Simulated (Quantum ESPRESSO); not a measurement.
# HfO2 (Fm-3m): what a setting does to the phonons, part 2 of 4

Aim: how the phonons of HfO2 (Fm-3m) move with one setting, and at what cost.

Quantum ESPRESSO 7.5; DFT LDA, scalar-relativistic, plane waves, PseudoDojo norm-conserving pseudopotentials.

So far. Step 2 (A probe with smearing): A gap of 3.6 eV opens on this mesh, so the crystal is taken as an insulator; the start stands at -22 GPa. Step 4 (Self-consistent run for the response): The cell stands at -0.002 GPa, close enough for phonons. The relaxed cell has a = 4.962 Å (conventional setting).

## (5) Zone-centre response

At q = 0 one unit cell holds all displacements; symmetry groups them into irreducible representations that are solved one by one. The response to a field gives ε∞ and the Born charges, which polar modes need.

Contents of ph.in:

```
phonons
 &inputph
    prefix='x',
    outdir='./tmp',
    fildyn='g.dyn',
    tr2_ph=1.0d-18,
    epsil=.true.,
 /
0.000000000000 0.000000000000 0.000000000000
```

Started as:

```
OMP_NUM_THREADS=1 mpirun -n 8 ph.x -nk 8 -in ph.in > ph.out
```

The program printed:

```text
[banners, grids, parts of the stress and lines that vanish by symmetry left out]
[banner, memory and clock lines left out]
Program PHONON v.7.5

     ./tmp/x.save/

     IMPORTANT: XC functional enforced from input :
     Exchange-correlation= PW
                           (   1   4   0   0   0   0   0)
     Any further DFT definition will be discarded
     Please, verify this is what you really want

     G-vector sticks info

     Reading collected, re-writing distributed wavefunctions in ./tmp/

     Number and degeneracy of irreps per q-point
       N         xq(1)         xq(2)         xq(3)   N irreps
       1   0.000000000   0.000000000   0.000000000       3
        3   3   3

     Calculation of q =    0.0000000   0.0000000   0.0000000

     phonons

     bravais-lattice index     =            2
     lattice parameter (alat)  =       9.3763  a.u.
     unit-cell volume          =     206.0782 (a.u.)^3
     number of atoms/cell      =            3
     number of atomic types    =            2
     kinetic-energy cut-off    =      92.0000  Ry
     charge density cut-off    =     368.0000  Ry
     convergence threshold     =      1.0E-18
     beta                      =       0.7000
     number of iterations used =            4
     Exchange-correlation= PW
                           (   1   4   0   0   0   0   0)

     celldm(1)=    9.37628  celldm(2)=    0.00000  celldm(3)=    0.00000
     celldm(4)=    0.00000  celldm(5)=    0.00000  celldm(6)=    0.00000

     crystal axes: (cart. coord. in units of alat)
               a(1) = ( -0.5000  0.0000  0.5000 )
               a(2) = (  0.0000  0.5000  0.5000 )
               a(3) = ( -0.5000  0.5000  0.0000 )

     reciprocal axes: (cart. coord. in units 2 pi/alat)
               b(1) = ( -1.0000 -1.0000  1.0000 )
               b(2) = (  1.0000  1.0000  1.0000 )
               b(3) = ( -1.0000  1.0000 -1.0000 )

     Atoms inside the unit cell:

     Cartesian axes

     site n.  atom      mass           positions (alat units)
        1  Hf    178.4900   tau(    1) = (    0.00000    0.00000    0.00000  )
        2  O      15.9990   tau(    2) = (   -0.75000    0.75000    0.75000  )
        3  O      15.9990   tau(    3) = (   -0.25000    0.25000    0.25000  )

     Computing dynamical matrix for
                    q = (   0.0000000   0.0000000   0.0000000 )

     49 Sym.Ops. (with q -> -q+G )

     G cutoff =  819.5009  (  24597 G-vectors)     FFT grid: ( 45, 45, 45)
     number of k points=    29
                       cart. coord. in units 2pi/alat
        k(    1) = (   0.0000000   0.0000000   0.0000000), wk =   0.0039062
        k(    2) = (  -0.1250000   0.1250000  -0.1250000), wk =   0.0312500
        k(    3) = (  -0.2500000   0.2500000  -0.2500000), wk =   0.0312500
        [... further k-points left out ...]

     PseudoPot. # 1 for Hf read from file:
     ./pseudo/Hf.upf
     Pseudo is Norm-conserving + core correction, Zval = 12.0
     Using radial grid of 1618 points,  8 beta functions with:
                l(1) =   0
                l(2) =   0
                l(3) =   1
                l(4) =   1
                l(5) =   2
                l(6) =   2
                l(7) =   3
                l(8) =   3

     PseudoPot. # 2 for O  read from file:
     ./pseudo/O.upf
     Pseudo is Norm-conserving + core correction, Zval =  6.0
     Using radial grid of  926 points,  5 beta functions with:
                l(1) =   0
                l(2) =   0
                l(3) =   1
                l(4) =   1
                l(5) =   2

     Mode symmetry, O_h (m-3m)  point group:

     Electric field:
     Dielectric constant
     Born effective charges as d Force / d E

     Atomic displacements:
     There are    3 irreducible representations

     Representation     1      3 modes -  To be done

     Representation     2      3 modes -  To be done

     Representation     3      3 modes -  To be done

     Alpha used in Ewald sum =   2.8000

     Electric Fields Calculation

      iter #   1   av.it.:   7.3
      thresh= 1.000E-02 alpha_mix =  0.700 |ddv_scf|^2 =  1.013E-08

      iter #   2   av.it.:  14.7
      thresh= 1.006E-05 alpha_mix =  0.700 |ddv_scf|^2 =  2.295E-10

      iter #   3   av.it.:  14.9
      thresh= 1.515E-06 alpha_mix =  0.700 |ddv_scf|^2 =  1.109E-11

      iter #   4   av.it.:  14.9
      thresh= 3.330E-07 alpha_mix =  0.700 |ddv_scf|^2 =  3.072E-13

      iter #   5   av.it.:  14.4
      thresh= 5.543E-08 alpha_mix =  0.700 |ddv_scf|^2 =  9.949E-15

      iter #   6   av.it.:  14.2
      thresh= 9.974E-09 alpha_mix =  0.700 |ddv_scf|^2 =  1.716E-17

      iter #   7   av.it.:  14.9
      thresh= 4.143E-10 alpha_mix =  0.700 |ddv_scf|^2 =  9.127E-19

     End of electric fields calculation

          Dielectric constant in cartesian axis

          (       5.228114848      -0.000000000      -0.000000000 )
          (      -0.000000000       5.228114848       0.000000000 )
          (      -0.000000000      -0.000000000       5.228114848 )

          Effective charges (d Force / dE) in cartesian axis without acoustic sum rule applied (asr)

           atom    1  Hf    Mean Z*:        5.54601
      Ex  (        5.54601        0.00000        0.00000 )
      Ey  (        0.00000        5.54601       -0.00000 )
      Ez  (        0.00000       -0.00000        5.54601 )
           atom    2  O     Mean Z*:       -2.77273
      Ex  (       -2.77273       -0.00000       -0.00000 )
      Ey  (       -0.00000       -2.77273       -0.00000 )
      Ez  (        0.00000       -0.00000       -2.77273 )
           atom    3  O     Mean Z*:       -2.77273
      Ex  (       -2.77273        0.00000        0.00000 )
      Ey  (        0.00000       -2.77273        0.00000 )
      Ez  (        0.00000        0.00000       -2.77273 )

          Effective charges Sum: Mean:        0.00054
              0.00054        0.00000        0.00000
              0.00000        0.00054        0.00000
              0.00000        0.00000        0.00054

          Effective charges (d Force / dE) in cartesian axis with asr applied:
           atom    1  Hf    Mean Z*:        5.54583
      E*x (        5.54583        0.00000       -0.00000 )
      E*y (        0.00000        5.54583       -0.00000 )
      E*z (       -0.00000       -0.00000        5.54583 )
           atom    2  O     Mean Z*:       -2.77291
      E*x (       -2.77291       -0.00000       -0.00000 )
      E*y (       -0.00000       -2.77291       -0.00000 )
      E*z (       -0.00000       -0.00000       -2.77291 )
           atom    3  O     Mean Z*:       -2.77291
      E*x (       -2.77291        0.00000        0.00000 )
      E*y (        0.00000       -2.77291        0.00000 )
      E*z (        0.00000        0.00000       -2.77291 )

     Representation #   1 modes #   1   2   3

     Self-consistent Calculation

      iter #   1   av.it.:   8.5
      thresh= 1.000E-02 alpha_mix =  0.700 |ddv_scf|^2 =  7.853E-07

      iter #   2   av.it.:  15.0
      thresh= 8.862E-05 alpha_mix =  0.700 |ddv_scf|^2 =  2.444E-08

      iter #   3   av.it.:  14.7
      thresh= 1.563E-05 alpha_mix =  0.700 |ddv_scf|^2 =  4.326E-11

      iter #   4   av.it.:  15.0
      thresh= 6.577E-07 alpha_mix =  0.700 |ddv_scf|^2 =  3.038E-13

      iter #   5   av.it.:  14.8
      thresh= 5.512E-08 alpha_mix =  0.700 |ddv_scf|^2 =  1.706E-15

      iter #   6   av.it.:  15.1
      thresh= 4.131E-09 alpha_mix =  0.700 |ddv_scf|^2 =  1.427E-17

      iter #   7   av.it.:  15.2
      thresh= 3.778E-10 alpha_mix =  0.700 |ddv_scf|^2 =  3.252E-19

     End of self-consistent calculation

     Convergence has been achieved

     Representation #   2 modes #   4   5   6

     Self-consistent Calculation

[...]
End of self-consistent calculation

     Convergence has been achieved

     Representation #   3 modes #   7   8   9

     Self-consistent Calculation

[...]
iter #   2   av.it.:  14.8
      thresh= 8.728E-05 alpha_mix =  0.700 |ddv_scf|^2 =  3.833E-08

      iter #   3   av.it.:  14.8
      thresh= 1.958E-05 alpha_mix =  0.700 |ddv_scf|^2 =  2.281E-10

      iter #   4   av.it.:  14.6
      thresh= 1.510E-06 alpha_mix =  0.700 |ddv_scf|^2 =  6.866E-13

      iter #   5   av.it.:  14.7
      thresh= 8.286E-08 alpha_mix =  0.700 |ddv_scf|^2 =  2.030E-14

      iter #   6   av.it.:  14.6
      thresh= 1.425E-08 alpha_mix =  0.700 |ddv_scf|^2 =  1.358E-16

      iter #   7   av.it.:  14.4
      thresh= 1.165E-09 alpha_mix =  0.700 |ddv_scf|^2 =  7.762E-18

      iter #   8   av.it.:  14.5
      thresh= 2.786E-10 alpha_mix =  0.700 |ddv_scf|^2 =  2.951E-20

     End of self-consistent calculation

     Convergence has been achieved

     Number of q in the star =    1
     List of q in the star:
          1   0.000000000   0.000000000   0.000000000

          Dielectric constant in cartesian axis

          (       5.228114848      -0.000000000      -0.000000000 )
          (      -0.000000000       5.228114848       0.000000000 )
          (      -0.000000000      -0.000000000       5.228114848 )

          Effective charges (d Force / dE) in cartesian axis without acoustic sum rule applied (asr)

           atom    1  Hf    Mean Z*:        5.54601
      Ex  (        5.54601        0.00000        0.00000 )
      Ey  (        0.00000        5.54601       -0.00000 )
      Ez  (        0.00000       -0.00000        5.54601 )
           atom    2  O     Mean Z*:       -2.77273
      Ex  (       -2.77273       -0.00000       -0.00000 )
      Ey  (       -0.00000       -2.77273       -0.00000 )
      Ez  (        0.00000       -0.00000       -2.77273 )
           atom    3  O     Mean Z*:       -2.77273
      Ex  (       -2.77273        0.00000        0.00000 )
      Ey  (        0.00000       -2.77273        0.00000 )
      Ez  (        0.00000        0.00000       -2.77273 )

          Effective charges Sum: Mean:        0.00054
              0.00054        0.00000        0.00000
              0.00000        0.00054        0.00000
              0.00000        0.00000        0.00054

          Effective charges (d Force / dE) in cartesian axis with asr applied:
           atom    1  Hf    Mean Z*:        5.54583
      E*x (        5.54583        0.00000       -0.00000 )
      E*y (        0.00000        5.54583       -0.00000 )
      E*z (       -0.00000       -0.00000        5.54583 )
           atom    2  O     Mean Z*:       -2.77291
      E*x (       -2.77291       -0.00000       -0.00000 )
      E*y (       -0.00000       -2.77291       -0.00000 )
      E*z (       -0.00000       -0.00000       -2.77291 )
           atom    3  O     Mean Z*:       -2.77291
      E*x (       -2.77291        0.00000        0.00000 )
      E*y (        0.00000       -2.77291        0.00000 )
      E*z (        0.00000        0.00000       -2.77291 )

     Diagonalizing the dynamical matrix

     q = (    0.000000000   0.000000000   0.000000000 )

 **************************************************************************
     freq (    1) =       0.031399 [THz] =       1.047363 [cm-1]
     freq (    2) =       0.031399 [THz] =       1.047363 [cm-1]
     freq (    3) =       0.031399 [THz] =       1.047363 [cm-1]
     freq (    4) =       7.758073 [THz] =     258.781468 [cm-1]
     freq (    5) =       7.758073 [THz] =     258.781468 [cm-1]
     freq (    6) =       7.758073 [THz] =     258.781468 [cm-1]
     freq (    7) =      18.334083 [THz] =     611.559184 [cm-1]
     freq (    8) =      18.334083 [THz] =     611.559184 [cm-1]
     freq (    9) =      18.334083 [THz] =     611.559184 [cm-1]
 **************************************************************************

     Mode symmetry, O_h (m-3m)  point group:

     freq (   1-   3) =          1.0  [cm-1]   --> T_1u G_15  G_4- I
     freq (   4-   6) =        258.8  [cm-1]   --> T_1u G_15  G_4- I
     freq (   7-   9) =        611.6  [cm-1]   --> T_2g G_25' G_5+ R
```

It took 2.6 min on 8 MPI ranks of Arm Neoverse V1, shared host; 21 min of CPU time.

Numbers from this step:

```yaml
miss_of_the_charge_sum_rule: 5.50e-4 e
largest_acoustic_frequency_at_the_zone_centre_before_the_sum_rule: 1.05 cm⁻¹
highest_optical_zone_centre_mode_no_lo_to_term: 611.6 cm⁻¹
lowest_optical_zone_centre_mode: 258.8 cm⁻¹
mean_high_frequency_dielectric_constant: 5.228
largest_born_charge_in_size_third_of_the_trace: 5.546 e
```

Born charge (rows field, columns displacement), before the sum rule (e), principal values of the symmetric part by kind of site:

| atom | atoms with these values | low | middle | high | mean |
| --- | --- | --- | --- | --- | --- |
| Hf1 | 1 | 5.55 | 5.55 | 5.55 | 5.55 |
| O2 | 2 | -2.77 | -2.77 | -2.77 | -2.77 |

In full for O2:

```
-2.77  0.00  0.00
 0.00 -2.77  0.00
 0.00  0.00 -2.77
```

High-frequency dielectric tensor:

```
5.23 0.00 0.00
0.00 5.23 0.00
0.00 0.00 5.23
```

The acoustic modes at Γ come out as far as 1.1 cm⁻¹ from zero, where they should vanish, a small numerical error; the Born charges miss their sum rule by 5.5e-4 e, which is good.

## (6) Modes with the sum rule

A rigid shift of the crystal must cost nothing, but grids and finite bases break this; the acoustic sum rule is imposed before the matrix is diagonalised again. With Born charges the intensities follow, and the static dielectric tensor.

Contents of dynmat.in:

```
 &input
    fildyn='g.dyn',
    asr='simple',
    fileig='dynmat.eig',
    lperm=.true.,
 /
```

Started as:

```
dynmat.x -in dynmat.in > dynmat.out
```

The program printed:

```text
[banner, memory and clock lines left out]
Program DYNMAT v.7.5

     Reading Dynamical Matrix from file g.dyn
     ...Force constants read
     ...epsilon and Z* read
     A direction for q was not specified:TO-LO splitting will be absent

     Polarizability (A^3 units)
     multiply by 0.415046 for Clausius-Mossotti correction
        10.274776   -0.000000   -0.000000
        -0.000000   10.274776   -0.000000
        -0.000000    0.000000   10.274776

     IR activities are in (D/A)^2/amu units

# mode   [cm-1]    [THz]      IR
    1     -0.00   -0.0000    0.0000
    2     -0.00   -0.0000    0.0000
    3     -0.00   -0.0000    0.0000
    4    258.77    7.7578   26.1512
    5    258.77    7.7578   26.1512
    6    258.77    7.7578   26.1512
    7    611.55   18.3339    0.0000
    8    611.55   18.3339    0.0000
    9    611.55   18.3339    0.0000

Electronic dielectric permittivity tensor (relative, adimensional)
         5.228115   -0.000000   -0.000000
        -0.000000    5.228115   -0.000000
        -0.000000    0.000000    5.228115

 ... with zone-center polar mode contributions
        32.503916    0.000000   -0.000000
         0.000000   32.503916   -0.000000
        -0.000000   -0.000000   32.503916

[end of the log left out, with the tail of the file of modes that dynmat.x writes under the same name]
```

It took 0.45 s on 1 thread.

Read from the output:

```yaml
highest_optical_zone_centre_mode_no_lo_to_term: 611.5 cm⁻¹
mean_static_dielectric_constant: 32.50
```

Unit eigenvectors of the mass-weighted matrix after the sum rule; no LO-TO term. Modes at Γ, with each element's share of the kinetic energy:

| mode | frequency (cm⁻¹) | symmetry | Hf % | O % |
| --- | --- | --- | --- | --- |
| 1 | 0.0 | acoustic | 85 | 15 |
| 2 | 0.0 | acoustic | 85 | 15 |
| 3 | 0.0 | acoustic | 85 | 15 |
| 4 | 258.8 | T1u | 15 | 85 |
| 5 | 258.8 | T1u | 15 | 85 |
| 6 | 258.8 | T1u | 15 | 85 |
| 7 | 611.6 | T2g | 0 | 100 |
| 8 | 611.6 | T2g | 0 | 100 |
| 9 | 611.6 | T2g | 0 | 100 |

Displacements in mode 6 (258.8 cm⁻¹), the largest set to 1:
```
Hf1  0.09 -0.18 -0.09
O2  -0.48  1.00  0.52
O3  -0.48  1.00  0.52
```

Displacements in mode 8 (611.6 cm⁻¹), the largest set to 1:
```
Hf1  0.00  0.00  0.00
O2   0.00  0.00  1.00
O3   0.00  0.00 -1.00
```

Degenerate modes summed, no LO-TO term. Infrared lines, with heights relative to the strongest:

| position (cm⁻¹) | lines merged | label | IR intensity, relative |
| --- | --- | --- | --- |
| 259 | 3 | T1u | 100 |
| 612 | 3 | T2g | 0.0 |

Static dielectric tensor (ions relaxed, fixed cell):

```
32.50  0.00  0.00
 0.00 32.50  0.00
 0.00  0.00 32.50
```

The rule moves no optical mode by more than 0.1 cm⁻¹.

## (7) Modes along a direction of q (1 0 0)

A longitudinal polar mode sets up a macroscopic field that stiffens it; the term hangs on the direction from which q goes to zero.

Contents of dynmat.in:

```
 &input
    fildyn='g.dyn',
    asr='simple',
    fileig='dynmat.eig',
    q(1)=1.0,
    q(2)=0.0,
    q(3)=0.0,
 /
```

Started as:

```
dynmat.x -in dynmat.in > dynmat.out
```

The program printed:

```text
[banner, memory and clock lines left out]
Program DYNMAT v.7.5

     Reading Dynamical Matrix from file g.dyn
     ...Force constants read
     ...epsilon and Z* read

     Polarizability (A^3 units)
     multiply by 0.415046 for Clausius-Mossotti correction
        10.274776   -0.000000   -0.000000
        -0.000000   10.274776   -0.000000
        -0.000000    0.000000   10.274776

     IR activities are in (D/A)^2/amu units

# mode   [cm-1]    [THz]      IR
    1     -0.00   -0.0000    0.0000
    2     -0.00   -0.0000    0.0000
    3      0.00    0.0000    0.0000
    4    258.77    7.7578   26.1512
    5    258.77    7.7578   26.1512
    6    611.55   18.3339    0.0000
    7    611.55   18.3339    0.0000
    8    611.55   18.3339    0.0000
    9    645.23   19.3434   26.1512

[end of the log left out, with the tail of the file of modes that dynmat.x writes under the same name]
```

The job ended after 0.45 s (1 thread).

Numbers from this step:

```yaml
highest_mode_moved_by_the_lo_to_term: 645.2 cm⁻¹
```

Zone-centre frequencies as printed; negative means imaginary. Modes:

| mode | frequency (cm⁻¹) |
| --- | --- |
| 1 | 0 |
| 2 | 0 |
| 3 | 0 |
| 4 | 258.8 |
| 5 | 258.8 |
| 6 | 611.5 |
| 7 | 611.5 |
| 8 | 611.5 |
| 9 | 645.2 |

The field moves one mode, from 259 to 645 cm⁻¹; the others stay.

## (8) Ground state, k mesh 4×4×4

The response is a sum over the zone, so the k mesh is scanned at a fixed cell.

Contents of scf.in:

```
 &control
    calculation='scf',
    prefix='x',
    outdir='./tmp',
    pseudo_dir='./pseudo',
    tprnfor=.true.,
    tstress=.true.,
 /
 &system
    ibrav=2,
    celldm(1)=9.37628227,
    nat=3,
    ntyp=2,
    ecutwfc=92.0,
    occupations='fixed',
    nbnd=14,
 /
 &electrons
    conv_thr=1.0d-12,
    mixing_beta=0.7,
    electron_maxstep=100,
 /
ATOMIC_SPECIES
 Hf    178.4900  Hf.upf
 O      15.9990  O.upf
ATOMIC_POSITIONS crystal
 Hf     0.000000000   0.000000000   0.000000000
 O      0.750000000   0.750000000   0.750000000
 O      0.250000000   0.250000000   0.250000000
K_POINTS automatic
 4 4 4 0 0 0
```

Started as:

```
OMP_NUM_THREADS=1 mpirun -n 8 pw.x -nk 8 -in scf.in > scf.out
```

The program printed:

```text
[banners, grids, parts of the stress and lines that vanish by symmetry left out]
[banner, memory and clock lines left out]
Program PWSCF v.7.5

[...]
kinetic-energy cutoff     =      92.0000  Ry
     charge density cutoff     =     368.0000  Ry
     scf convergence threshold =      1.0E-12
[...]
Exchange-correlation= SLA  PW   NOGX NOGC
                           (   1   4   0   0   0   0   0)
[...]
48 Sym. Ops., with inversion, found
[...]
number of k points=     8
[...]
End of self-consistent calculation
[...]
highest occupied, lowest unoccupied level (ev):    13.0533   16.8501
!    total energy              =    -179.42094752 Ry
[...]
convergence has been achieved in  19 iterations
[...]
atom    1 type  1   force =     0.00000000   -0.00000000    0.00000000
     atom    2 type  2   force =    -0.00000000   -0.00000000    0.00000000
     atom    3 type  2   force =     0.00000000    0.00000000    0.00000000
     Total force =     0.000000     Total SCF correction =     0.000000
[...]
total   stress  (Ry/bohr**3)                   (kbar)     P=       -0.04
[...]
XML data file, charge density, pseudopotentials, collected wavefunctions
```

It took 3.5 s on 8 MPI ranks; 27 s of CPU time.

[end of part 2 of 4]

[Host names and launcher messages were left out of these logs when they were recorded.]

[Logs are printed without paths, hosts, clocks, repeated set-up lines and the standing remarks that a program may print on its own settings, such as how far it seeks lower states.]

[Hosts, paths, dates, database ids (printed as entryN), source tags and the programs' standing remarks are cut or masked in the printed files.]
